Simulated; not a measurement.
**EuAg2: parallel and opposed starts**

A self-consistent run ends on one state, which hangs on the start. Several orders of EuAg2 are therefore started and their energies compared.

Program: an electronic-structure code. Level of theory: PBEsol with U = 6 eV on Eu f; plane-wave spin-polarised DFT, collinear, default PAW files, self-consistent single point. Results are calculated unless marked as measured.

Most raw output is cut from this account.

In doubt: couplings from runs with rigid moments are approximate, which bears on exchange couplings and what follows from them.

## Step 1: The starting structure

It takes space group Imma (No. 74, orthorhombic). Conventional cell: a = 4.785 Å, b = 7.534 Å, c = 8.215 Å, α = 90.00°, β = 90.00°, γ = 90.00°. Eu has 12 Ag at 3.28 to 3.51 Å nearest. Nearest to Ag lie 4 Ag at 2.73 to 2.94 Å and 6 Eu at 3.28 to 3.51 Å. Farther neighbours are not listed.

## Step 2: Start 1: ferro ++

The first start has every moment pointing the same way.

input.yaml reads:

```yaml
crystal:
  lattice:
    - [-2.3925, 3.767, 4.1075]
    - [2.3925, -3.767, 4.1075]
    - [2.3925, 3.767, -4.1075]
  atoms:
    - { symbol: Eu, position: [0.79, 0.54, 0.25], spin: 7.0 }
    - { symbol: Eu, position: [0.21, 0.46, 0.75], spin: 7.0 }
    - { symbol: Ag, position: [0.23, 0.17, 0.06] }
    - { symbol: Ag, position: [0.61, 0.17, 0.44] }
    - { symbol: Ag, position: [0.77, 0.83, 0.94] }
    - { symbol: Ag, position: [0.39, 0.83, 0.56] }
magnetization:
  spin_polarized: true
kpoints:
  mp_grid: { grid: [8, 8, 8] }
hamiltonian:
  xc: pbesol
  hubbard:
    sites: [{ species: Eu, l: f, u_eff: 6.0 }]
    projectors: ortho-atomic
scf:
  occupations: { method: fermi_dirac, width: 0.05 }
checkpoint:
  write: ground.run
  compress: false
  write_wavefunctions: false
  write_every: 100000
```

Command:

```sh
dft run input.yaml --threads 4 --pin off --max-ram 8192MiB --backend cpu --events-out ev --progress --plain --runs-dir out
```

Wall time 70 s (4 threads of Arm Neoverse V2, shared host); peak memory 1.8 GiB.

Site moment by atom:

| atom | site moment (μB) |
| --- | --- |
| Eu1 | 6.94 |
| Eu2 | 6.94 |
| Ag3 | -0.01 |
| Ag4 | -0.01 |
| Ag5 | -0.01 |
| Ag6 | -0.01 |

The run ends ferromagnetic, with moments up to 6.94 μB.

## Step 3: Run 2 (antiferro +−)

Opposed moments come next; the k mesh has the same density, so that energies compare.

Edit input.yaml of step 2 so:

```diff
@@ -7,3 +7,3 @@
     - { symbol: Eu, position: [0.79, 0.54, 0.25], spin: 7.0 }
-    - { symbol: Eu, position: [0.21, 0.46, 0.75], spin: 7.0 }
+    - { symbol: Eu, position: [0.21, 0.46, 0.75], spin: -7.0 }
     - { symbol: Ag, position: [0.23, 0.17, 0.06] }
```

Wall time 1.8 min (4 threads); peak memory 2 GiB.

Site moment by atom:

| atom | site moment (μB) |
| --- | --- |
| Eu1 | 6.94 |
| Eu2 | -6.94 |
| Ag3 | 0.00 |
| Ag4 | 0.00 |
| Ag5 | 0.00 |
| Ag6 | 0.00 |

The run ends antiferromagnetic, with moments up to 6.94 μB, 0.376 meV an atom above the first run in free energy.

## Step 4: Start 3: antiferro q=(0,1/2,0) +−+−

Wavevectors q are in fractions of the reciprocal vectors of the first cell as typed.

The cell is doubled to 12 atoms to hold this order.

input.yaml, the sections that differ from step 3:

```yaml
crystal:
  lattice:
    - [-2.3925, 3.767, 4.1075]
    - [4.785, -7.534, 8.215]
    - [2.3925, 3.767, -4.1075]
  atoms:
    - { symbol: Eu, position: [0.79, 0.27, 0.25], spin: 7.0 }
    - { symbol: Eu, position: [0.79, 0.77, 0.25], spin: -7.0 }
    - { symbol: Eu, position: [0.21, 0.23, 0.75], spin: 7.0 }
    - { symbol: Eu, position: [0.21, 0.73, 0.75], spin: -7.0 }
    - { symbol: Ag, position: [0.23, 0.085, 0.06] }
    - { symbol: Ag, position: [0.23, 0.585, 0.06] }
    - { symbol: Ag, position: [0.61, 0.085, 0.44] }
    - { symbol: Ag, position: [0.61, 0.585, 0.44] }
    - { symbol: Ag, position: [0.77, 0.415, 0.94] }
    - { symbol: Ag, position: [0.77, 0.915, 0.94] }
    - { symbol: Ag, position: [0.39, 0.415, 0.56] }
    - { symbol: Ag, position: [0.39, 0.915, 0.56] }
kpoints:
  mp_grid: { grid: [8, 4, 8] }
# magnetization, hamiltonian, scf, checkpoint: as in step 3
```

It took 4.9 min on 4 threads; peak memory 5 GiB.

The run was cut off at its time limit.

The program's message: “Error: SIGTERM received: cancelled by the caller after 3 completed SCF iterations”

## Step 5: Order 4, typed as antiferro q=(1/2,1/2,1/2) +−+−

A self-consistent run from these starting moments shows which magnetic state they lead to.

This order needs a doubled cell of 12 atoms.

input.yaml, the sections that differ from step 4:

```yaml
crystal:
  lattice:
    - [-4.785, 7.534, 8.215]
    - [0.0, 0.0, 8.215]
    - [0.0, 7.534, 0.0]
  atoms:
    - { symbol: Eu, position: [0.0, 0.54, 0.25], spin: 7.0 }
    - { symbol: Eu, position: [0.5, 0.54, 0.25], spin: -7.0 }
    - { symbol: Eu, position: [0.5, 0.46, 0.75], spin: 7.0 }
    - { symbol: Eu, position: [0.0, 0.46, 0.75], spin: -7.0 }
    - { symbol: Ag, position: [0.0, 0.17, 0.06] }
    - { symbol: Ag, position: [0.5, 0.17, 0.06] }
    - { symbol: Ag, position: [0.0, 0.17, 0.44] }
    - { symbol: Ag, position: [0.5, 0.17, 0.44] }
    - { symbol: Ag, position: [0.5, 0.83, 0.94] }
    - { symbol: Ag, position: [0.0, 0.83, 0.94] }
    - { symbol: Ag, position: [0.5, 0.83, 0.56] }
    - { symbol: Ag, position: [0.0, 0.83, 0.56] }
kpoints:
  mp_grid: { grid: [4, 8, 8] }
# magnetization, hamiltonian, scf, checkpoint: as in step 4
```

Run time: 4.2 min. Hardware: 4 threads; peak memory 4.2 GiB; 17 min of CPU time.

The run ends antiferromagnetic, with moments up to 6.94 μB, 0.0963 meV an atom below the first run in free energy.

## Step 6: Start 5: antiferro q=(0,1/2,0) +−−+

This order needs a doubled cell of 12 atoms.

This run holds the same structure in another cell (a 12.130 → 6.065 Å, b 8.215 → 12.130 Å, c 7.534 → 6.065 Å, α 90.0 → 133.5°, β 51.6 → 103.2°, γ 47.4 → 94.7°).

input.yaml, the sections that differ from step 5:

```yaml
crystal:
  lattice:
    - [-2.3925, 3.767, 4.1075]
    - [4.785, -7.534, 8.215]
    - [2.3925, 3.767, -4.1075]
  atoms:
    - { symbol: Eu, position: [0.79, 0.27, 0.25], spin: 7.0 }
    - { symbol: Eu, position: [0.79, 0.77, 0.25], spin: -7.0 }
    - { symbol: Eu, position: [0.21, 0.23, 0.75], spin: -7.0 }
    - { symbol: Eu, position: [0.21, 0.73, 0.75], spin: 7.0 }
    - { symbol: Ag, position: [0.23, 0.085, 0.06] }
    - { symbol: Ag, position: [0.23, 0.585, 0.06] }
    - { symbol: Ag, position: [0.61, 0.085, 0.44] }
    - { symbol: Ag, position: [0.61, 0.585, 0.44] }
    - { symbol: Ag, position: [0.77, 0.415, 0.94] }
    - { symbol: Ag, position: [0.77, 0.915, 0.94] }
    - { symbol: Ag, position: [0.39, 0.415, 0.56] }
    - { symbol: Ag, position: [0.39, 0.915, 0.56] }
kpoints:
  mp_grid: { grid: [8, 4, 8] }
# magnetization, hamiltonian, scf, checkpoint: as in step 5
```

It took 4.9 min on 4 threads; peak memory 5 GiB.

The run was cut off at its time limit.

The program's message: “Error: SIGTERM received: cancelled by the caller after 2 completed SCF iterations”

## Step 7: The states side by side

Lowest of the starts tried; no proof of the ground state. Ranking, by row:

| typed order | final state | order kept | energy over the lowest (meV an atom) | energy (meV a magnetic atom) | largest moment (μB) | net moment (μB a cell) | atoms |
| --- | --- | --- | --- | --- | --- | --- | --- |
| antiferro q=(1/2,1/2,1/2) +-+- | antiferromagnetic | yes | 0 | 0 | 6.942 | 0 | 12 |
| ferro ++ | ferromagnetic | yes | 0.096 | 0.289 | 6.941 | 14.24 | 6 |
| antiferro +- | antiferromagnetic | yes | 0.472 | 1.417 | 6.94 | 0 | 6 |

## Step 8: Do the couplings give these energies?

Couplings from a run on the lowest state (rigid moments), for some of the shells:

| pair | distance (Å) | mean J (meV) | range within the shell (meV) |
| --- | --- | --- | --- |
| Eu–Eu | 3.82 | 0.297 | 0 |
| Eu–Eu | 4.20 | 0.535 | 0 |
| Eu–Eu | 4.79 | -0.234 | 0 |
| Eu–Eu | 5.33 | -0.175 | 0 |
| Eu–Eu | 6.07 | 0.0315 | 0 |
| Eu–Eu | 6.13 | 0.0158 | 0 |
| Eu–Eu | 7.53 | -0.00591 | 0 |
| Eu–Eu | 7.96 | 0.0450 | 0 |
| Eu–Eu | 9.09 | -0.0540 | 0 |
| Eu–Eu | 9.57 | -0.0709 | 0 |

With E = −Σ J e·e over ordered pairs, summed pair by pair out to 11.44 Å, the orders cost (meV a magnetic atom):

| typed order | self-consistent | from the couplings |
| --- | --- | --- |
| antiferro q=(1/2,1/2,1/2) +-+- | 0.0 | 0.0 |
| ferro ++ | 0.3 | -0.2 |
| antiferro +- | 1.4 | 2.2 |

## Step 9: Summary of results

```json
{"lowest of the finished runs": "antiferromagnetic (typed antiferro q=(1/2,1/2,1/2) +−+−)", "largest site moment in that state": "6.94 μB", "net moment a cell in that state": "0 μB", "next state": "ferromagnetic, 0.289 meV a magnetic atom higher"}
```

What this shows: Of the runs that finished, the antiferromagnetic state from the start «antiferro q=(1/2,1/2,1/2) +−+−» lies lowest, with moments up to 6.94 μB, 0.29 meV a magnetic atom below the next, a ferromagnetic state. The two lowest states lie so close that the mesh, the functional or spin–orbit coupling could swap them. The moments on Eu change by no more than 1 % between the orders, so they keep their size. A coupling run on the lowest state with moments reads a negative rotation (-6.2 meV a cell at q = (0.20, -0.10, 0.00) of its cell, a point of a coarse mesh), so another order, collinear or not, may lie lower; for orders in the ranking the self-consistent energies outweigh this reading. The couplings rank the orders otherwise than the self-consistent runs; why was not tested. Not in the ranking, since the run did not finish: «antiferro q=(0,1/2,0) +−+−» and «antiferro q=(0,1/2,0) +−−+». When it was cut, «antiferro q=(0,1/2,0) +−+−» had a Harris–Foulkes energy 0.86 meV an atom below the lowest ranked state, so the ranking may miss the ground state. These are free energies at a smearing of 0.05 eV.

Caveats: Only free energies at a smearing of 0.05 eV are compared; with states at the Fermi level the differences shift at zero width. Only the starts of this study were tried, which is no proof of the ground state: further patterns and wavevectors are not in the ranking. The cell is a database entry; whether it is the phase that this substance takes at low temperature was not checked, so the results belong to this structure alone. The 4f shell is half filled, so it carries no orbital moment to first order.

[Logs and program files are shortened in this print: banners, set-up blocks, solver, clock and traceback lines can be left out without a mark of their own.]

[Logs are printed without paths, hosts, clocks, repeated set-up lines and the standing remarks that a program may print on its own settings, such as how far it seeks lower states.]

[Hosts, paths, dates, database ids (printed as entryN), source tags and the programs' standing remarks are cut or masked in the printed files.]

[Where a cell is said to come from a database of computed structures, the database is the Materials Project.]
